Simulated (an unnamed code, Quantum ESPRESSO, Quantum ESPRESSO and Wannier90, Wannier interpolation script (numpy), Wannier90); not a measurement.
**Spin Hall response of BaHg**

Wanted: a Wannier model of BaHg with spin–orbit coupling and its spin Hall conductivity.

Program: Quantum ESPRESSO and Wannier90. Level of theory: PBEsol, plane waves, spinors with spin–orbit coupling; Wannier interpolation. Results are calculated unless marked as measured.

This is a report of a sequence of runs, with most program output left out.

## Step 1: Set-up

It takes space group Pm-3m (No. 221, cubic). The conventional cell has a = 4.179 Å, b = 4.179 Å, c = 4.179 Å, α = 90.00°, β = 90.00°, γ = 90.00°. Ba has 8 Hg at 3.62 Å nearest. Nearest to Hg lie 8 Ba at 3.62 Å. Farther neighbours are not listed.

The cell is taken from the Materials Project. The cell comes from a database of computed structures and need not be a phase that has been made.

## Step 2: Self-consistent run

Without spin–orbit coupling the spin Hall conductivity of a non-magnetic crystal vanishes, so the run uses two-component states. It also sets the energy scale for the windows of the Wannier step.

scf.in

```
&control
  calculation = 'scf', prefix = 'w', outdir = './tmp', pseudo_dir = './pseudo'
/
&system
  ibrav = 0, nat = 2, ntyp = 2
  ecutwfc = 45
  occupations = 'smearing', smearing = 'fd', degauss = 0.003675
  nbnd = 55
  noncolin = .true., lspinorb = .true.
/
&electrons
  conv_thr = 1e-09, mixing_beta = 0.4, mixing_mode = 'TF', electron_maxstep = 100
/
CELL_PARAMETERS angstrom
 4.17876004 0.00000000 0.00000000
 0.00000000 4.17876004 0.00000000
 0.00000000 0.00000000 4.17876004
ATOMIC_SPECIES
 Ba 1.0 Ba.upf
 Hg 1.0 Hg.upf
ATOMIC_POSITIONS crystal
 Ba 0.00000000 0.00000000 0.00000000
 Hg 0.50000000 0.50000000 0.50000000
K_POINTS automatic
 5 5 5 0 0 0
```

Started as:

```console
$ OMP_NUM_THREADS=1 mpirun -n 2 pw.x -nk 2 -in scf.in > scf.out
```

Elapsed: 27 s, on 2 MPI ranks of Arm Neoverse V1, shared host; 54 s of CPU time.

This step gave:

```
Fermi energy : 10.07 eV
```

The run, held to time reversal, converged; its Fermi energy lies at 10.07 eV on this program's zero.

## Step 3: Reference path

A path that lies mostly off the mesh serves as the test of the interpolation.

bands.in

```
&control
  calculation = 'bands', prefix = 'w', outdir = './tmp', pseudo_dir = './pseudo', verbosity = 'low'
/
&system
  ibrav = 0, nat = 2, ntyp = 2
  ecutwfc = 45
  occupations = 'smearing', smearing = 'fd', degauss = 0.003675
  nbnd = 55
  noncolin = .true., lspinorb = .true.
/
&electrons
  conv_thr = 1e-09, mixing_beta = 0.4, mixing_mode = 'TF', electron_maxstep = 100, diago_full_acc = .true.
/
CELL_PARAMETERS angstrom
 4.17876004 0.00000000 0.00000000
 0.00000000 4.17876004 0.00000000
 0.00000000 0.00000000 4.17876004
ATOMIC_SPECIES
 Ba 1.0 Ba.upf
 Hg 1.0 Hg.upf
ATOMIC_POSITIONS crystal
 Ba 0.00000000 0.00000000 0.00000000
 Hg 0.50000000 0.50000000 0.50000000
K_POINTS crystal_b
6
 0.00000000 0.00000000 0.00000000 10
 0.00000000 0.50000000 0.00000000 10
 0.50000000 0.50000000 0.00000000 10
 0.00000000 0.00000000 0.00000000 10
 0.50000000 0.50000000 0.50000000 10
 0.00000000 0.50000000 0.00000000 10
```

Started as:

```console
$ OMP_NUM_THREADS=1 mpirun -n 2 pw.x -nk 2 -in bands.in > bands.out
```

The job ended after 96 s (2 MPI ranks; 3.2 min of CPU time).

## Step 4: States on the Wannier mesh

This interface needs every point of a uniform mesh, without symmetry, and many empty states for the outer window.

nscf.in

```
&control
  calculation = 'nscf', prefix = 'w', outdir = './tmp', pseudo_dir = './pseudo', verbosity = 'low'
/
&system
  ibrav = 0, nat = 2, ntyp = 2
  ecutwfc = 45
  occupations = 'smearing', smearing = 'fd', degauss = 0.003675
  nbnd = 90
  noncolin = .true., lspinorb = .true.
  nosym = .true., noinv = .true.
/
&electrons
  conv_thr = 1e-09, mixing_beta = 0.4, mixing_mode = 'TF', electron_maxstep = 100, diago_full_acc = .true.
/
CELL_PARAMETERS angstrom
 4.17876004 0.00000000 0.00000000
 0.00000000 4.17876004 0.00000000
 0.00000000 0.00000000 4.17876004
ATOMIC_SPECIES
 Ba 1.0 Ba.upf
 Hg 1.0 Hg.upf
ATOMIC_POSITIONS crystal
 Ba 0.00000000 0.00000000 0.00000000
 Hg 0.50000000 0.50000000 0.50000000
K_POINTS crystal
64
 0.0000000000 0.0000000000 0.0000000000 0.01562500
 0.0000000000 0.0000000000 0.2500000000 0.01562500
 0.0000000000 0.0000000000 0.5000000000 0.01562500
 ... (the rest of the uniform mesh)
```

Started as:

```console
$ OMP_NUM_THREADS=1 mpirun -n 2 pw.x -nk 2 -in nscf.in > nscf.out
```

Run time: 4.2 min. Hardware: 2 MPI ranks; 8.3 min of CPU time.

## Step 5: The interface to Wannier90

Overlaps between neighbouring points give spreads and the position operator; the spin matrices serve the spin current.

pw2wan.in

```
&inputpp
  outdir = './tmp', prefix = 'w', seedname = 'w'
  write_mmn = .true., write_amn = .true., write_spn = .true., spn_formatted = .true.
/
```

Started as:

```console
$ OMP_NUM_THREADS=1 mpirun -n 2 pw2wannier90.x -in pw2wan.in > pw2wannier90.out
```

Run time: 46 s. Hardware: 2 MPI ranks; 91 s of CPU time.

## Step 6: Wannier90

The subspace is chosen for smoothness across the zone with the frozen states kept; with no localisation steps the functions are the projections of the trial orbitals on that subspace.

w.win

```
num_wann = 36
num_bands = 74
exclude_bands = 1-16
dis_win_max = 33.8
dis_froz_max = 13.07
dis_num_iter = 100
dis_conv_tol = 1e-7
dis_mix_ratio = 0.8
num_iter = 0
conv_tol = 1e-6
conv_window = 4
num_print_cycles = 50
guiding_centres = true
spinors = true
spn_formatted = true
write_u_matrices = true
begin projections
f=0.000000,0.000000,0.000000:s;p;d
f=0.500000,0.500000,0.500000:s;p;d
end projections
begin unit_cell_cart
ang
 4.17876004 0.00000000 0.00000000
 0.00000000 4.17876004 0.00000000
 0.00000000 0.00000000 4.17876004
end unit_cell_cart
begin atoms_frac
Ba 0.00000000 0.00000000 0.00000000
Hg 0.50000000 0.50000000 0.50000000
end atoms_frac
mp_grid = 4 4 4
begin kpoints
 0.0000000000 0.0000000000 0.0000000000
 0.0000000000 0.0000000000 0.2500000000
 0.0000000000 0.0000000000 0.5000000000
 ... (the rest of the uniform mesh)
end kpoints
```

Started as:

```console
$ OMP_NUM_THREADS=1 mpirun -n 2 wannier90.x w > wannier90.out
```

Wannier90's subspace iteration was stopped at its cap, which is common practice; the check of the interpolation is the first test of the model.

Read from the output:

```
gauge-invariant spread : 52.24 Å²
diagonal spread        : 0.02149 Å²
off-diagonal spread    : 36.99 Å²
total spread           : 89.25 Å²
```

## Step 7: Check of the interpolation

Before any sum the model is held against the path.

w.win

```
(the same file with)
geninterp = true
```

Started as:

```console
$ OMP_NUM_THREADS=1 postw90.x w > geninterp.out
```

Wannier model against the run's bands. Electronic bands along the path, in eV, zero at the Fermi level; # counts the bands kept:

```tsv
point	#3	#4	#5	#6	#7	#8	#9	#10
Γ	0.79	0.79	0.79	0.79	2.77	2.77	4.77	4.77
halfway	-0.18	-0.18	0.85	0.85	1.98	1.98	2.49	2.49
X	-2.06	-2.06	0.92	0.92	1.31	1.31	1.70	1.70
halfway	-1.11	-1.11	0.94	0.94	1.52	1.52	2.20	2.20
M	0.33	0.33	0.68	0.68	1.16	1.16	3.54	3.54
halfway	-0.28	-0.28	0.73	0.73	1.68	1.68	2.35	2.35
Γ	0.79	0.79	0.79	0.79	2.77	2.77	4.77	4.77
halfway	0.09	0.09	0.57	0.57	1.03	1.03	2.54	2.54
R	-1.63	-1.63	-1.08	-1.08	-1.08	-1.08	5.45	5.45
halfway	-0.80	-0.80	-0.07	-0.07	2.37	2.37	2.48	2.48
X	-2.06	-2.06	0.92	0.92	1.31	1.31	1.70	1.70
```

The same for DFT:

```tsv
point	#3	#4	#5	#6	#7	#8	#9	#10
Γ	0.79	0.79	0.79	0.79	2.77	2.77	4.23	4.23
X	-2.06	-2.06	0.92	0.92	1.31	1.31	1.70	1.70
M	0.33	0.33	0.68	0.68	1.16	1.16	3.39	3.39
Γ	0.79	0.79	0.79	0.79	2.77	2.77	4.23	4.23
R	-1.63	-1.63	-1.08	-1.08	-1.08	-1.08	5.43	5.43
X	-2.06	-2.06	0.92	0.92	1.31	1.31	1.70	1.70
```

This step gave:

| Property | Result |
| --- | --- |
| miss along the path near the Fermi energy, r.m.s. | 0.0203 eV |
| miss along the path near the Fermi energy, largest | 0.085 eV |

## Step 8: Interpolation on dense meshes

Now the model is summed over the zone. Several meshes show the convergence; the finer ones use the symmetry of the state to skip equivalent points.

A script takes Wannier90's subspace and gauge as they are, with no iterations of its own, and reads the exact spin matrices. Pairs of states closer than 0.02 eV are damped in the spin and orbital sums (the key broadening serves the optics alone). Meshes are rounded to multiples of the Wannier mesh, and the results are averaged over the point group, which imposes its zeros and equalities. The key l_leaves_out drops the listed p shells from the orbital operator. 

berry.in

```
seed = w
model = wannier90
reduce_mesh = true
fermi_energy = 10.06920
temperature = 300
threads = 2
electrons = 14
meshes = 24 24 24  52 52 52  76 76 76
outer_window = 1.74 33.8
frozen_window = 1.74 13.07
l_leaves_out = 2 5  # p shells of the metals
broadening = 0.05
```

Started as:

```console
$ python berry.py berry.in
```

Run time: 55 s. Hardware: 2 threads; peak memory 0.36 GiB.

Counting electrons on the dense mesh moves the Fermi energy by -107 meV from the typed one; the mesh and smearing of the self-consistent run and the miss of the model all enter. All sums of the script use the moved value.

The model follows the run's bands within 1.5 eV of the Fermi energy to 20 meV r.m.s. and 85 meV at worst, inside the 50 and 400 meV that were set as limits.

On the meshes from coarse to fine the spin Hall component z:xy at 300 K reads 54, 54 and 54 (hbar/e) S/cm. The last step changes it by under 1 %, so at the Fermi energy the sum has settled for this model.

T = 300 K, mesh [76, 76, 76]. Spin Hall conductivity, z:xy = x:yz = y:zx against shift of the Fermi energy, zero at the neutral filling:

```tsv
shift of the Fermi energy (eV)	spin Hall conductivity, z:xy = x:yz = y:zx ((hbar/e) S/cm)
-1.50	-3.2
-1.35	11.7
-1.20	35.8
-1.05	54
-0.95	40.6
-0.80	0.3
-0.65	-13.5
-0.50	-12.2
-0.35	7.4
-0.20	31.1
-0.05	48.6
0.00	53.8
0.05	58.7
0.20	72.9
0.35	93.8
0.50	142
0.65	212
0.80	254
0.95	122
1.05	-29.5
1.20	46.6
1.35	96.3
1.50	-19.8
```

Lorentzian half width 0.05 eV; sound only where both levels lie in the frozen window. The interband conductivity, Re xx = Re yy = Re zz by photon energy:

photon energy (eV), interband conductivity, Re xx = Re yy = Re zz (S/cm) and a bar:
```
    0.000        257 
    0.200        355 #
    0.400       1677 ##########
    0.600       3372 #######################
    0.800       3931 ###########################
    1.000       4357 ##############################
    1.200       3825 ##########################
    1.400       2918 ###################
    1.600       2653 ##################
    1.800       2737 ##################
    2.000       2609 #################
    2.200       2526 #################
    2.400       1814 ###########
    2.600       1291 ########
    2.800       1095 ######
    3.000       1054 ######
    3.200       1345 ########
    3.400       1030 ######
    3.600        905 #####
    3.800       1054 ######
    4.000       2009 #############
    4.200       3716 #########################
    4.400       3327 ######################
    4.600       3043 ####################
    4.800       2871 ###################
    5.000       2954 ####################
    5.200       2317 ###############
    5.400       1961 ############
    5.600       1564 ##########
    5.800       1307 ########
    6.000       1586 ##########
```

## Step 9: Spin Hall conductivity by postw90

postw90 gives one component by its own formula, as a check of size and sign.

w.win

```
(the same file with)
berry = true
berry_task = shc
shc_method = qiao
berry_kmesh = 12 12 12
shc_alpha = 1
shc_beta = 2
shc_gamma = 3
kubo_adpt_smr = false
kubo_smr_fixed_en_width = 0.1
fermi_energy_min = 9.0692
fermi_energy_max = 11.0692
fermi_energy_step = 0.1
```

Started as:

```console
$ OMP_NUM_THREADS=1 mpirun -n 2 postw90.x w > shc.out
```

T = 0 K, mesh [12, 12, 12]. Spin Hall conductivity, z:xy against shift of the Fermi energy, zero at the Fermi energy typed for the model:

```tsv
shift of the Fermi energy (eV)	spin Hall conductivity, z:xy ((hbar/e) S/cm)
-1.000	64.5
-0.900	-10.6
-0.800	-20.7
-0.700	-15.1
-0.600	-19.8
-0.500	11
-0.400	2.6
-0.300	15.6
-0.200	53
-0.100	36.8
0.000	19.4
0.100	105
0.200	111
0.300	60.3
0.400	111
0.500	127
0.600	213
0.700	183
0.800	178
0.900	6
1.000	-149
```

The scan is centred on the Fermi energy typed for the model. At zero temperature and on this coarse mesh it is a rough check: at zero shift it gives 19.4, and the dense sum at 300 K gave 53.8 for this component, at a Fermi energy moved by -107 meV. The two also damp close pairs of states differently (0.1 and 0.02 eV), which matters where spin–orbit splittings are that small.

## Step 10: By hand

The volume an atom is 36.48 Å³, and its cube root, d = 3.32 Å, serves as a length scale. One conductance quantum over that length gives (e²/h)/d = 3.874×10⁻⁵ S / 3.32×10⁻⁸ cm = 1167 S/cm. The computed 54 (ħ/e) × S/cm is 0.05 of that. For a sample with a resistivity of 50 μΩ cm (σ = 2×10⁴ S/cm, a value assumed for the example) the spin Hall angle, θ = (2e/ħ) σ_s/σ, would be 2 × 54/20000 = 0.54 %; authors who leave out the factor 2 quote half of that.

## Step 11: Outcome

```json
{
 "spin Hall conductivity z:xy (spin:current,field) at 300 K": "54 (hbar/e) S/cm",
 "Wannier functions": "36, miss along the path 20 meV r.m.s. near the Fermi energy"
}
```

The spin Hall conductivity z:xy is 54 (hbar/e) S/cm, a small value. Within ±1.0 eV this spin Hall component is largest in size, about 254, with the Fermi energy shifted by 0.80 eV; away from zero shift the mesh wasn't checked. Only the intrinsic part is computed; wherever there are carriers, scattering adds side-jump and skew parts of either sign. The cell comes from a database of computed structures and need not be a phase that has been made.

[Logs and program files are shortened in this print: banners, set-up blocks, solver, clock and traceback lines can be left out without a mark of their own.]

[Logs are printed without paths, hosts, clocks, repeated set-up lines and the standing remarks that a program may print on its own settings, such as how far it seeks lower states.]

[Hosts, paths, dates, database ids (printed as entryN), source tags and the programs' standing remarks are cut or masked in the printed files.]

[Where a cell is said to come from a database of computed structures, the database is the Materials Project.]

[Lattice constants of own cells that a recipe calls measured were typed without a cited source.]

[This study's Quantum ESPRESSO runs used version 7.5.]
